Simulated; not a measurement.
# Magnetic state of TiCrCuS4 from several starts, part 2 of 2

Aim: find out whether TiCrCuS4 carries moments, and which collinear order costs least.

Plane-wave spin-polarised DFT; first run at LDA with U = 2.8 eV on Cr d, U = 4.8 eV on Cu d and U = 2.4 eV on Ti d; each input names its own settings.

So far, largest site moment (μB): step 2 (start 1: ferro +++, LDA (U 2.8 eV)) 2.79; step 4 (order 3, typed as antiferro q=(1/2,0,1/2) +−+−+−, LDA (U 2.4 eV)) 2.79; step 5 (order 4, typed as antiferro q=(1/2,1/2,0) +−+−−+, LDA (U 2.4 eV)) 2.75; step 6 (start 5: antiferro q=(1/2,0,1/2) +−+−−+, LDA (U 2.4 eV)) 2.79; step 7 (start 6: antiferro q=(1/2,0,1/2) +−+−+−, LDA (U 2.4 eV)) 2.79.

## 8. Start 7: ferri ++−

The same order again, its shells started from the orbital state of the lowest run.

The input, input.yaml:

```yaml
crystal:
  lattice:
    - [5.855299656, 0.0, 0.0]
    - [0.0, 3.4559735594, 0.0]
    - [-0.2703599936, 0.0, 5.8956261049]
  atoms:
    - { symbol: Ti, position: [0.5, 0.5, 0.0], spin: 1.0 }
    - { symbol: Cr, position: [0.0, 0.0, 0.0], spin: 3.0 }
    - { symbol: Cu, position: [0.0, 0.0, 0.5], spin: -1.0 }
    - { symbol: S, position: [0.67783, 0.0, 0.237319] }
    - { symbol: S, position: [0.171203, 0.5, 0.238032] }
    - { symbol: S, position: [0.828797, 0.5, 0.761968] }
    - { symbol: S, position: [0.32217, 0.0, 0.762681] }
magnetization:
  spin_polarized: true
kpoints:
  mp_grid: { grid: [6, 8, 6] }
hamiltonian:
  xc: lda
  hubbard:
    occupation_matrices:
      a0_more:
        matrix:
          - [0.1652, -0.0084, 0.0, 0.013, 0.0]
          - [-0.0084, 0.3312, 0.0, 0.0831, 0.0]
          - [0.0, 0.0, 0.3292, 0.0, -0.093]
          - [0.013, 0.0831, 0.0, 0.2509, 0.0]
          - [0.0, 0.0, -0.093, 0.0, 0.2387]
      a0_less:
        matrix:
          - [0.1652, -0.0084, 0.0, 0.0129, 0.0]
          - [-0.0084, 0.3312, 0.0, 0.0831, 0.0]
          - [0.0, 0.0, 0.3292, 0.0, -0.093]
          - [0.0129, 0.0831, 0.0, 0.2509, 0.0]
          - [0.0, 0.0, -0.093, 0.0, 0.2387]
      a1_more:
        matrix:
          - [0.9782, 0.0098, 0.0, 0.0098, 0.0]
          - [0.0098, 0.6907, 0.0, -0.2102, 0.0]
          - [0.0, 0.0, 0.6622, 0.0, 0.2125]
          - [0.0098, -0.2102, 0.0, 0.8315, 0.0]
          - [0.0, 0.0, 0.2125, 0.0, 0.8294]
      a1_less:
        matrix:
          - [0.0921, 0.0011, 0.0, -0.0031, 0.0]
          - [0.0011, 0.2267, 0.0, 0.0979, 0.0]
          - [0.0, 0.0, 0.23, 0.0, -0.0858]
          - [-0.0031, 0.0979, 0.0, 0.156, 0.0]
          - [0.0, 0.0, -0.0858, 0.0, 0.15]
      a2_more:
        matrix:
          - [0.9897, 0.0023, 0.0, -0.0002, 0.0]
          - [0.0023, 0.9694, 0.0, 0.0122, 0.0]
          - [0.0, 0.0, 0.9842, 0.0, -0.005]
          - [-0.0002, 0.0122, 0.0, 0.9867, 0.0]
          - [0.0, 0.0, -0.005, 0.0, 0.9881]
      a2_less:
        matrix:
          - [0.9897, 0.0023, 0.0, -0.0002, 0.0]
          - [0.0023, 0.9694, 0.0, 0.0122, 0.0]
          - [0.0, 0.0, 0.9842, 0.0, -0.005]
          - [-0.0002, 0.0122, 0.0, 0.9867, 0.0]
          - [0.0, 0.0, -0.005, 0.0, 0.9881]
    sites:
      - { site: 0, l: d, u_eff: 2.4, starting_ns: [{ spin: up, occupation_matrix: a0_more }, { spin: down, occupation_matrix: a0_less }] }
      - { site: 1, l: d, u_eff: 2.8, starting_ns: [{ spin: up, occupation_matrix: a1_more }, { spin: down, occupation_matrix: a1_less }] }
      - { site: 2, l: d, u_eff: 4.8, starting_ns: [{ spin: up, occupation_matrix: a2_less }, { spin: down, occupation_matrix: a2_more }] }
    projectors: ortho-atomic
scf:
  occupations: { method: fermi_dirac, width: 0.1 }
  lower_state_search: "off"
checkpoint:
  write: ground.run
  compress: false
  write_wavefunctions: false
  write_every: 100000
```

Launch:

```bash
$ dft run input.yaml --threads 4 --pin off --max-ram 8192MiB --backend cpu --events-out ev --progress --plain --runs-dir out
```

Elapsed: 23 s, on 4 threads of Arm Neoverse V2, shared host; peak memory 1.1 GiB.

The run ends ferromagnetic, with moments up to 2.79 μB; some typed moments fell under 0.15 μB.

It ends on the same state as the earlier run of this order.

## 9. Start 8: ferro +++

An open shell under U can end in several orbital states, so this order is run again from the occupation matrices of the lowest run so far.

Edit input.yaml of step 8 so:

```diff
@@ -8,3 +8,3 @@
     - { symbol: Cr, position: [0.0, 0.0, 0.0], spin: 3.0 }
-    - { symbol: Cu, position: [0.0, 0.0, 0.5], spin: -1.0 }
+    - { symbol: Cu, position: [0.0, 0.0, 0.5], spin: 1.0 }
     - { symbol: S, position: [0.67783, 0.0, 0.237319] }
@@ -66,3 +66,3 @@
       - { site: 1, l: d, u_eff: 2.8, starting_ns: [{ spin: up, occupation_matrix: a1_more }, { spin: down, occupation_matrix: a1_less }] }
-      - { site: 2, l: d, u_eff: 4.8, starting_ns: [{ spin: up, occupation_matrix: a2_less }, { spin: down, occupation_matrix: a2_more }] }
+      - { site: 2, l: d, u_eff: 4.8, starting_ns: [{ spin: up, occupation_matrix: a2_more }, { spin: down, occupation_matrix: a2_less }] }
     projectors: ortho-atomic
```

Wall time 23 s (4 threads); peak memory 1.1 GiB; 92 s of CPU time.

The run ends ferromagnetic, with moments up to 2.79 μB; some typed moments fell under 0.15 μB.

It ends on the same state as the earlier run of this order.

## 10. Order 9, typed as antiferro q=(1/2,1/2,0) +−+−−+

An open shell under U can end in several orbital states, so this order is run again from the occupation matrices of the lowest run so far.

Edit input.yaml of step 9 so:

```diff
@@ -2,13 +2,20 @@
   lattice:
-    - [5.855299656, 0.0, 0.0]
-    - [0.0, 3.4559735594, 0.0]
+    - [11.710599312, 0.0, 0.0]
+    - [5.855299656, 3.4559735594, 0.0]
     - [-0.2703599936, 0.0, 5.8956261049]
   atoms:
-    - { symbol: Ti, position: [0.5, 0.5, 0.0], spin: 1.0 }
+    - { symbol: Ti, position: [0.0, 0.5, 0.0], spin: 1.0 }
+    - { symbol: Ti, position: [0.5, 0.5, 0.0], spin: -1.0 }
     - { symbol: Cr, position: [0.0, 0.0, 0.0], spin: 3.0 }
-    - { symbol: Cu, position: [0.0, 0.0, 0.5], spin: 1.0 }
-    - { symbol: S, position: [0.67783, 0.0, 0.237319] }
-    - { symbol: S, position: [0.171203, 0.5, 0.238032] }
-    - { symbol: S, position: [0.828797, 0.5, 0.761968] }
-    - { symbol: S, position: [0.32217, 0.0, 0.762681] }
+    - { symbol: Cr, position: [0.5, 0.0, 0.0], spin: -3.0 }
+    - { symbol: Cu, position: [0.0, 0.0, 0.5], spin: -1.0 }
+    - { symbol: Cu, position: [0.5, 0.0, 0.5], spin: 1.0 }
+    - { symbol: S, position: [0.338915, 0.0, 0.237319] }
+    - { symbol: S, position: [0.838915, 0.0, 0.237319] }
+    - { symbol: S, position: [0.8356015, 0.5, 0.238032] }
+    - { symbol: S, position: [0.3356015, 0.5, 0.238032] }
+    - { symbol: S, position: [0.1643985, 0.5, 0.761968] }
+    - { symbol: S, position: [0.6643985, 0.5, 0.761968] }
+    - { symbol: S, position: [0.161085, 0.0, 0.762681] }
+    - { symbol: S, position: [0.661085, 0.0, 0.762681] }
 magnetization:
@@ -16,3 +23,3 @@
 kpoints:
-  mp_grid: { grid: [6, 8, 6] }
+  mp_grid: { grid: [5, 8, 5] }
 hamiltonian:
@@ -65,4 +72,7 @@
       - { site: 0, l: d, u_eff: 2.4, starting_ns: [{ spin: up, occupation_matrix: a0_more }, { spin: down, occupation_matrix: a0_less }] }
-      - { site: 1, l: d, u_eff: 2.8, starting_ns: [{ spin: up, occupation_matrix: a1_more }, { spin: down, occupation_matrix: a1_less }] }
-      - { site: 2, l: d, u_eff: 4.8, starting_ns: [{ spin: up, occupation_matrix: a2_more }, { spin: down, occupation_matrix: a2_less }] }
+      - { site: 1, l: d, u_eff: 2.4, starting_ns: [{ spin: up, occupation_matrix: a0_less }, { spin: down, occupation_matrix: a0_more }] }
+      - { site: 2, l: d, u_eff: 2.8, starting_ns: [{ spin: up, occupation_matrix: a1_more }, { spin: down, occupation_matrix: a1_less }] }
+      - { site: 3, l: d, u_eff: 2.8, starting_ns: [{ spin: up, occupation_matrix: a1_less }, { spin: down, occupation_matrix: a1_more }] }
+      - { site: 4, l: d, u_eff: 4.8, starting_ns: [{ spin: up, occupation_matrix: a2_less }, { spin: down, occupation_matrix: a2_more }] }
+      - { site: 5, l: d, u_eff: 4.8, starting_ns: [{ spin: up, occupation_matrix: a2_more }, { spin: down, occupation_matrix: a2_less }] }
     projectors: ortho-atomic
```

Wall time 56 s (4 threads); peak memory 3.3 GiB.

The run ends antiferromagnetic, with moments up to 2.75 μB; some typed moments fell under 0.15 μB, 2.43 meV an atom above the first run in free energy.

It ends on the same state as the earlier run of this order.

## 11. The states side by side

Lowest of the starts tried; no proof of the ground state; magnetic atoms are those with over 0.25 μB in the lowest state with moments; «order kept» is no where a typed moment turned over or fell under 0.15 μB. Ranking, by row:

```tsv
typed order	final state	order kept	energy over the lowest (meV an atom)	energy (meV a magnetic atom)	largest moment (μB)	net moment (μB a cell)	atoms
antiferro q=(1/2,0,1/2) +-+--+	antiferromagnetic	no	0	0	2.786	0	14
antiferro q=(1/2,0,1/2) +-+-+-	antiferromagnetic	no	0	0	2.786	0	14
ferri ++-	ferromagnetic	no	1.488	10.42	2.792	2.982	7
ferro +++	ferromagnetic	no	1.488	10.42	2.792	2.982	7
antiferro q=(1/2,1/2,0) +-+--+	antiferromagnetic	no	3.916	27.41	2.745	0	14
```

## 12. Summary of results

| Property | Result |
| --- | --- |
| lowest state found | antiferromagnetic (typed antiferro q=(1/2,0,1/2) +−+−−+) |
| largest site moment in that state | 2.79 μB |
| net moment a cell in that state | 0 μB |
| next state | ferromagnetic, 10.4 meV a magnetic atom higher |

Of the runs that finished, the antiferromagnetic state from the start «antiferro q=(1/2,0,1/2) +−+−−+» lies lowest, with moments up to 2.79 μB, 10 meV a magnetic atom below the next, a ferromagnetic state.

What this leaves open: The k meshes of the cells are not all equivalent, which blurs small differences. Only free energies at a smearing of 0.1 eV are compared; with states at the Fermi level the differences shift at zero width. Only 3 distinct end states were reached, which is no proof of the ground state: further patterns and wavevectors are not in the ranking. The cell is a computed entry of a database, at its computed volume; whether it is the phase that this substance takes at low temperature was not checked, so the results belong to this structure alone. The program's own search for lower states was off in the run that this rests on. This state has no gap, for one spin at least. Whether the real crystal is a metal was not checked: correlation or a distortion that this level or cell lacks can open a gap in such compounds, and a U can create order in a metal.

[Logs and program files are shortened in this print: banners, set-up blocks, solver, clock and traceback lines can be left out without a mark of their own.]

[Logs are printed without paths, hosts, clocks, repeated set-up lines and the standing remarks that a program may print on its own settings, such as how far it seeks lower states.]

[Hosts, paths, dates, database ids (printed as entryN), source tags and the programs' standing remarks are cut or masked in the printed files.]

[Where a cell is said to come from a database of computed structures, the database is the Materials Project.]
